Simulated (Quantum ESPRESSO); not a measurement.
# Bands by layer and vacuum level of the (100) face of rock-salt LiF (16-atom slab)

Wanted: the bands by layer, the work function or ionisation potential, and valence spectra of the (100) face of rock-salt LiF (16-atom slab).

Main program and level: Quantum ESPRESSO 7.5; DFT, PBEsol, plane waves, ultrasoft GBRV pseudopotentials, scalar-relativistic.

### 1. The starting structure

The cell holds 16 atoms: 8 F and 8 Li. Cell: a = 2.848 Å, b = 4.028 Å, c = 30.098 Å, α = 90.0°, β = 90.0°, γ = 135.0°. It derives from LiF. How the cell was made: stoichiometric; both faces alike; atoms in the cell: 16. Regions: L1, 2 atoms (1 Li and 1 F); L2, 2 atoms (1 Li and 1 F); L3, 2 atoms (1 Li and 1 F); mid, 4 atoms (2 F and 2 Li); rest, 6 atoms (3 F and 3 Li). Vacuum lies along c.

### 2. Relaxation

The cut or typed positions aren't at rest, and spectra shift with geometry, so the relaxation comes first. 4 atoms are held to stand for the bulk.

relax.in

```
&control
  calculation = 'relax'
  prefix = 'pes'
  outdir = './tmp'
  pseudo_dir = './pp'
  tprnfor = .true.
  nstep = 45
  forc_conv_thr = 0.00117
/
&system
  ibrav = 0
  nat = 16
  ntyp = 2
  ecutwfc = 40.0
  ecutrho = 200.0
  occupations = 'smearing'
  nbnd = 53
  smearing = 'fd'
  degauss = 0.00147
/
&electrons
  conv_thr = 9.6e-08
  mixing_beta = 0.3
  electron_maxstep = 120
  mixing_mode = 'local-TF'
/
&ions
/
ATOMIC_SPECIES
F 18.9984 f_pbesol_v1.4.uspp.F.UPF
Li 6.9400 li_pbesol_v1.4.uspp.F.UPF
CELL_PARAMETERS angstrom
 2.848226115 0.000000000 0.000000000
 -2.848226115 2.848226115 0.000000000
 0.000000000 0.000000000 30.098000000
ATOMIC_POSITIONS crystal
F 1.000000000 0.500000000 0.734201608
Li 1.000000000 1.000000000 0.734201608
F 1.000000000 1.000000000 0.667286863
Li 1.000000000 0.500000000 0.667286863
F 1.000000000 0.500000000 0.600372118
Li 1.000000000 1.000000000 0.600372118
F 1.000000000 1.000000000 0.533457373 0 0 0
Li 1.000000000 0.500000000 0.533457373 0 0 0
F 1.000000000 0.500000000 0.466542627 0 0 0
Li 1.000000000 1.000000000 0.466542627 0 0 0
F 1.000000000 1.000000000 0.399627882
Li 1.000000000 0.500000000 0.399627882
F 1.000000000 0.500000000 0.332713137
Li 1.000000000 1.000000000 0.332713137
F 1.000000000 1.000000000 0.265798392
Li 1.000000000 0.500000000 0.265798392
K_POINTS automatic
10 10 1 0 0 0
```

The run is started by

```bash
OMP_NUM_THREADS=1 mpirun -n 4 pw.x -nk 4 -in relax.in > relax.out
```

The program printed:

```text
Program PWSCF v.7.5 starts

     This program is part of the open-source Quantum ESPRESSO suite
     for quantum simulation of materials; please cite
         "P. Giannozzi et al., J. Phys.:Condens. Matter 21 395502 (2009);
         "P. Giannozzi et al., J. Phys.:Condens. Matter 29 465901 (2017);
         "P. Giannozzi et al., J. Chem. Phys. 152 154105 (2020);
          URL
     in publications or presentations arising from this work. More details at

     Parallel version (MPI & OpenMP), running on       4 processor cores
     Number of MPI processes:                 4
     Threads/MPI process:                     1

     MPI processes distributed on     1 nodes
     171424 MiB available memory on the printing compute node when the environment starts

     Current dimensions of program PWSCF are:
     Max number of different atomic species (ntypx) = 10
     Max number of k-points (npk) =  40000
     Max angular momentum in pseudopotentials (lmaxx) =  4
     Message from routine setup:
     using ibrav=0 with symmetry is DISCOURAGED, use correct ibrav instead

     K-points division:     npool     =       4
     Subspace diagonalization in iterative solution of the eigenvalue problem:
     a serial algorithm will be used

     G-vector sticks info
     --------------------
     sticks:   dense  smooth     PW     G-vecs:    dense   smooth      PW
     Sum         465     373    121                78593    56321   10169

     Using Slab Decomposition

     bravais-lattice index     =            0
     lattice parameter (alat)  =       5.3824  a.u.
     unit-cell volume          =    1647.7191 (a.u.)^3
     number of atoms/cell      =           16
     number of atomic types    =            2
     number of electrons       =        80.00
     number of Kohn-Sham states=           53
     kinetic-energy cutoff     =      40.0000  Ry
     charge density cutoff     =     200.0000  Ry
     scf convergence threshold =      9.6E-08
     mixing beta               =       0.3000
     number of iterations used =            8  local-TF  mixing
     energy convergence thresh.=      1.0E-04
     force convergence thresh. =      1.2E-03
     Exchange-correlation= SLA  PW   PSX  PSC
                           (   1   4  10   8   0   0   0)
     nstep                     =           45

     celldm(1)=   5.382367  celldm(2)=   0.000000  celldm(3)=   0.000000
     celldm(4)=   0.000000  celldm(5)=   0.000000  celldm(6)=   0.000000

     crystal axes: (cart. coord. in units of alat)
               a(1) = (   1.000000   0.000000   0.000000 )
               a(2) = (  -1.000000   1.000000   0.000000 )
               a(3) = (   0.000000   0.000000  10.567279 )

     reciprocal axes: (cart. coord. in units 2 pi/alat)
               b(1) = (  1.000000  1.000000 -0.000000 )
               b(2) = (  0.000000  1.000000  0.000000 )
               b(3) = (  0.000000 -0.000000  0.094632 )

     PseudoPot. # 1 for F  read from file:
     ./pp/f_pbesol_v1.4.uspp.F.UPF
     Pseudo is Ultrasoft, Zval =  7.0
     Generated by new atomic code, or converted to UPF format
     Using radial grid of  799 points,  4 beta functions with:
                l(1) =   0
                l(2) =   0
                l(3) =   1
                l(4) =   1
     Q(r) pseudized with  8 coefficients,  rinner =    0.950   0.950   0.950

     PseudoPot. # 2 for Li read from file:
     ./pp/li_pbesol_v1.4.uspp.F.UPF
     Pseudo is Ultrasoft, Zval =  3.0
     Generated by new atomic code, or converted to UPF format
     Using radial grid of  751 points,  5 beta functions with:
                l(1) =   0
                l(2) =   0
                l(3) =   0
                l(4) =   1
                l(5) =   1
     Q(r) pseudized with 10 coefficients,  rinner =    1.150   1.150   1.150

     atomic species   valence    mass     pseudopotential
     F                 7.00    18.99840     F ( 1.00)
     Li                3.00     6.94000     Li( 1.00)

     16 Sym. Ops., with inversion, found ( 8 have fractional translation)

   Cartesian axes

     site n.     atom                  positions (alat units)
         1        F      tau(   1) = (   0.5000000   0.5000000   7.7585132  )
         2        Li     tau(   2) = (   0.0000000   1.0000000   7.7585132  )
         3        F      tau(   3) = (   0.0000000   1.0000000   7.0514065  )
         4        Li     tau(   4) = (   0.5000000   0.5000000   7.0514065  )
         5        F      tau(   5) = (   0.5000000   0.5000000   6.3442997  )
         6        Li     tau(   6) = (   0.0000000   1.0000000   6.3442997  )
         7        F      tau(   7) = (   0.0000000   1.0000000   5.6371929  )
         8        Li     tau(   8) = (   0.5000000   0.5000000   5.6371929  )
         9        F      tau(   9) = (   0.5000000   0.5000000   4.9300861  )
        10        Li     tau(  10) = (   0.0000000   1.0000000   4.9300861  )
        11        F      tau(  11) = (   0.0000000   1.0000000   4.2229793  )
        12        Li     tau(  12) = (   0.5000000   0.5000000   4.2229793  )
        13        F      tau(  13) = (   0.5000000   0.5000000   3.5158725  )
        14        Li     tau(  14) = (   0.0000000   1.0000000   3.5158725  )
        15        F      tau(  15) = (   0.0000000   1.0000000   2.8087658  )
        16        Li     tau(  16) = (   0.5000000   0.5000000   2.8087658  )

     number of k points=    21  Fermi-Dirac smearing, width (Ry)=  0.0015
                       cart. coord. in units 2pi/alat
        k(    1) = (   0.0000000   0.0000000   0.0000000), wk =   0.0200000
        k(    2) = (   0.0000000   0.1000000   0.0000000), wk =   0.0800000
        k(    3) = (   0.0000000   0.2000000   0.0000000), wk =   0.0800000
        k(    4) = (   0.0000000   0.3000000   0.0000000), wk =   0.0800000
        k(    5) = (   0.0000000   0.4000000   0.0000000), wk =   0.0800000
        k(    6) = (   0.0000000  -0.5000000   0.0000000), wk =   0.0400000
        k(    7) = (   0.1000000   0.1000000   0.0000000), wk =   0.0800000
        k(    8) = (   0.1000000   0.2000000   0.0000000), wk =   0.1600000
        k(    9) = (   0.1000000   0.3000000   0.0000000), wk =   0.1600000
        k(   10) = (   0.1000000   0.4000000   0.0000000), wk =   0.1600000
        k(   11) = (   0.1000000   0.5000000   0.0000000), wk =   0.0800000
        k(   12) = (   0.2000000   0.2000000   0.0000000), wk =   0.0800000
        k(   13) = (   0.2000000   0.3000000   0.0000000), wk =   0.1600000
        k(   14) = (   0.2000000   0.4000000   0.0000000), wk =   0.1600000
[...]
XML data file
     NEW-OLD atomic charge density approx. for the potential

[...]
per-process dynamical memory:   113.9 Mb

     Self-consistent Calculation

[...]
Threshold (ethr) on eigenvalues was too large:
     Diagonalizing with lowered threshold

[...]
negative rho (up
[... cut ...]
1
[...]
k = 0.3000 0.4000 0.0000 (  7015 PWs)   bands (ev):

[...]
k = 0.3000 0.5000 0.0000 (  7014 PWs)   bands (ev):

[...]
10.3907  10.3907  10.7594  10.7594  11.1671

          k = 0.4000 0.4000 0.0000 (  6994 PWs)   bands (ev):

[...]
11.2107  11.3861  11.4264  11.4500  11.5185

          k = 0.4000 0.5000 0.0000 (  6984 PWs)   bands (ev):

[...]
11.1322  11.1322  11.6375  11.6376  11.8368

          k =-0.5000-0.5000 0.0000 (  6984 PWs)   bands (ev):

[...]
11.5773  11.5774  11.7832  11.7832  12.0597

     the Fermi energy is    -1.7420 ev

!    total energy              =    -505.25248922 Ry
[...]
smearing contrib. (-TS)   =       0.00000000 Ry
     internal energy E=F+TS    =    -505.25248922 Ry

     The total energy is F=E-TS. E is the sum of the following terms:
     one-electron contribution =   -6019.99186667 Ry
     hartree contribution      =    3029.62642565 Ry
     xc contribution           =    -101.24722837 Ry
     ewald contribution        =    2586.36018017 Ry

     convergence has been achieved in  18 iterations

     Forces acting on atoms (cartesian axes, Ry/au):

[...]
atom    9 type  1   force =     0.00000000    0.00000000    0.00004792
     atom   10 type  2   force =     0.00000000    0.00000000    0.00010109
     atom   11 type  1   force =     0.00000000   -0.00000000    0.00014727
     atom   12 type  2   force =     0.00000000   -0.00000000    0.00094108
     atom   13 type  1   force =     0.00000000    0.00000000    0.00161475
     atom   14 type  2   force =     0.00000000   -0.00000000   -0.00087224
     atom   15 type  1   force =     0.00000000    0.00000000    0.00014035
     atom   16 type  2   force =     0.00000000    0.00000000   -0.00007969

     Total force =     0.002933     Total SCF correction =     0.000064
     Energy error            =      2.1E-05 Ry
     Gradient error          =      1.6E-03 Ry/Bohr

     number of scf cycles    =  17
     number of bfgs steps    =  16

     energy             old  =    -505.2524680111 Ry
     energy             new  =    -505.2524892231 Ry

     CASE: energy            _new < energy            _old

     new trust radius        =       0.0144632581 bohr
     new conv_thr            =       0.0000000010 Ry

ATOMIC_POSITIONS (crystal)
[...]
F                1.0000000000        0.5000000000        0.6002383985
Li               1.0000000000        1.0000000000        0.6003334600
F                1.0000000000        1.0000000000        0.5334573730    0   0   0
Li               1.0000000000        0.5000000000        0.5334573730    0   0   0
F                1.0000000000        0.5000000000        0.4665426270    0   0   0
Li               1.0000000000        1.0000000000        0.4665426270    0   0   0
F                1.0000000000        1.0000000000        0.3997616015
Li               1.0000000000        0.5000000000        0.3996665400
F                1.0000000000        0.5000000000        0.3334376766
Li               1.0000000000        1.0000000000        0.3331581693
F                1.0000000000        1.0000000000        0.2663806626
Li               1.0000000000        0.5000000000        0.2684983063

     XML data file
     NEW-OLD atomic charge density approx. for the potential

[...]
per-process dynamical memory:   114.0 Mb

     Self-consistent Calculation

[...]
total energy              =    -505.25251164 Ry
     estimated scf accuracy    <       0.00000049 Ry

     iteration # 12     ecut=    40.00 Ry     beta= 0.30
     Davidson diagonalization with overlap
     ethr =  6.16E-10,  avg # of iterations =  2.0

     negative rho (up, down):  2.471E-04 0.000E+00

     total cpu time spent up to now is     1260.1 secs

     total energy              =    -505.25251162 Ry
     estimated scf accuracy    <       0.00000019 Ry

     iteration # 13     ecut=    40.00 Ry     beta= 0.30
     Davidson diagonalization with overlap
     ethr =  2.37E-10,  avg # of iterations =  2.0

     negative rho (up, down):  2.294E-04 0.000E+00

     total cpu time spent up to now is     1264.2 secs

     total energy              =    -505.25251162 Ry
     estimated scf accuracy    <       0.00000010 Ry

     iteration # 14     ecut=    40.00 Ry     beta= 0.30
     Davidson diagonalization with overlap
     ethr =  1.21E-10,  avg # of iterations =  2.0

     negative rho (up, down):  2.094E-04 0.000E+00

     total cpu time spent up to now is     1268.5 secs

     total energy              =    -505.25251166 Ry
     estimated scf accuracy    <       0.00000004 Ry

     iteration # 15     ecut=    40.00 Ry     beta= 0.30
     Davidson diagonalization with overlap
     ethr =  5.25E-11,  avg # of iterations =  1.2

     negative rho (up, down):  2.071E-04 0.000E+00

     total cpu time spent up to now is     1272.3 secs

     total energy              =    -505.25251167 Ry
     estimated scf accuracy    <       0.00000002 Ry

     iteration # 16     ecut=    40.00 Ry     beta= 0.30
     Davidson diagonalization with overlap
     ethr =  2.49E-11,  avg # of iterations =  1.5

     negative rho (up, down):  2.017E-04 0.000E+00

     total cpu time spent up to now is     1276.2 secs

     total energy              =    -505.25251168 Ry
     estimated scf accuracy    <       0.00000001 Ry

     iteration # 17     ecut=    40.00 Ry     beta= 0.30
     Davidson diagonalization with overlap
     ethr =  1.26E-11,  avg # of iterations =  2.0

     negative rho (up, down):  2.002E-04 0.000E+00

     total cpu time spent up to now is     1280.6 secs

     total energy              =    -505.25251168 Ry
     estimated scf accuracy    <          3.2E-09 Ry

     iteration # 18     ecut=    40.00 Ry     beta= 0.30
     Davidson diagonalization with overlap
     ethr =  3.97E-12,  avg # of iterations =  2.0

     negative rho (up, down):  2.007E-04 0.000E+00

     total cpu time spent up to now is     1285.0 secs

     total energy              =    -505.25251168 Ry
     estimated scf accuracy    <          2.4E-09 Ry

     iteration # 19     ecut=    40.00 Ry     beta= 0.30
     Davidson diagonalization with overlap
     ethr =  2.96E-12,  avg # of iterations =  2.0

     negative rho (up, down):  1.990E-04 0.000E+00

     total cpu time spent up to now is     1288.6 secs

     End of self-consistent calculation

          k = 0.0000 0.0000 0.0000 (  7139 PWs)   bands (ev):

[...]
7.7483   8.6468   9.0362  10.1598  10.3007

          k = 0.0000 0.1000 0.0000 (  7087 PWs)   bands (ev):

[...]
4.0107   4.0580   4.8424   5.6941   6.0521   6.5564   6.7279   7.4448
     7.8445   8.7131   9.0639  10.2398  10.2890

          k = 0.0000 0.2000 0.0000 (  7081 PWs)   bands (ev):

   -43.5489 -43.5489 -43.4039 -43.3996 -43.3838 -43.3698 -43.3561 -43.3422
   -22.9800 -22.9523 -22.8506 -22.7207 -22.5751 -22.4433 -22.2481 -22.2470
    -5.8807  -5.6890  -5.3784  -5.0496  -4.7497  -4.5958  -4.4122  -4.3542
    -4.0850  -4.0394  -3.9992  -3.9755  -3.8220  -3.7912  -3.7577  -3.6361
    -3.5322  -3.4484  -3.3652  -3.3415  -3.3000  -3.2908  -3.1759  -3.1678
     4.5373   4.5799   5.3864   6.2338   6.5287   6.8665   7.1419   7.6419
     7.9972   8.9283   9.0161  10.1442  10.4029

          k = 0.0000 0.3000 0.0000 (  7075 PWs)   bands (ev):

   -43.5412 -43.5412 -43.3901 -43.3880 -43.3749 -43.3652 -43.3545 -43.3429
   -22.8784 -22.8645 -22.7841 -22.6873 -22.5754
```

Elapsed: 25 min, on 4 MPI ranks of Arm Neoverse V2, shared host; 1.7 h of CPU time.

Relaxation path:

```tsv
step	energy less that of the first step (eV)	largest force (eV/Å)
1	0.0000	0.3285
2	-0.0064	0.2731
3	-0.0117	0.2141
4	-0.0169	0.1281
5	-0.0193	0.0514
6	-0.0195	0.0531
7	-0.0198	0.0509
8	-0.0202	0.0452
9	-0.0206	0.0352
10	-0.0209	0.0378
11	-0.0210	0.0454
12	-0.0212	0.0454
13	-0.0215	0.0333
14	-0.0216	0.0393
15	-0.0218	0.0507
16	-0.0220	0.0527
17	-0.0223	0.0415
18	-0.0226	0.0376
19	-0.0228	0.0392
20	-0.0229	0.0340
21	-0.0231	0.0238
```

The atoms that moved most (Å):

```tsv
atom	dx	dy	dz	length
Li2	0.000	0.000	-0.091	0.091
Li16	0.000	0.000	0.091	0.091
F13	0.000	0.000	0.032	0.032
F3	0.000	0.000	-0.032	0.032
F15	0.000	0.000	0.027	0.027
F1	0.000	0.000	-0.027	0.027
Li14	0.000	0.000	0.017	0.017
Li4	0.000	0.000	-0.017	0.017
```

Numbers from this step:

```
free energy       : -6874.3110 eV
Fermi energy      : -1.728 eV
gap on the k-mesh : 6.929 eV
```

The relaxation ends 1.4 meV an atom lower, with a reported largest force of 0.024 eV/Å.

(Continued in part 2 of 5.)

[Logs are printed without paths, hosts, clocks, repeated set-up lines and the standing remarks that a program may print on its own settings, such as how far it seeks lower states.]

[Hosts, paths, dates, database ids (printed as entryN), source tags and the programs' standing remarks are cut or masked in the printed files.]

[Maps of the electrostatic potential energy from the unnamed code leave out the sawtooth potential of an applied field or a dipole correction, so their vacuum need not be flat; work functions include it.]
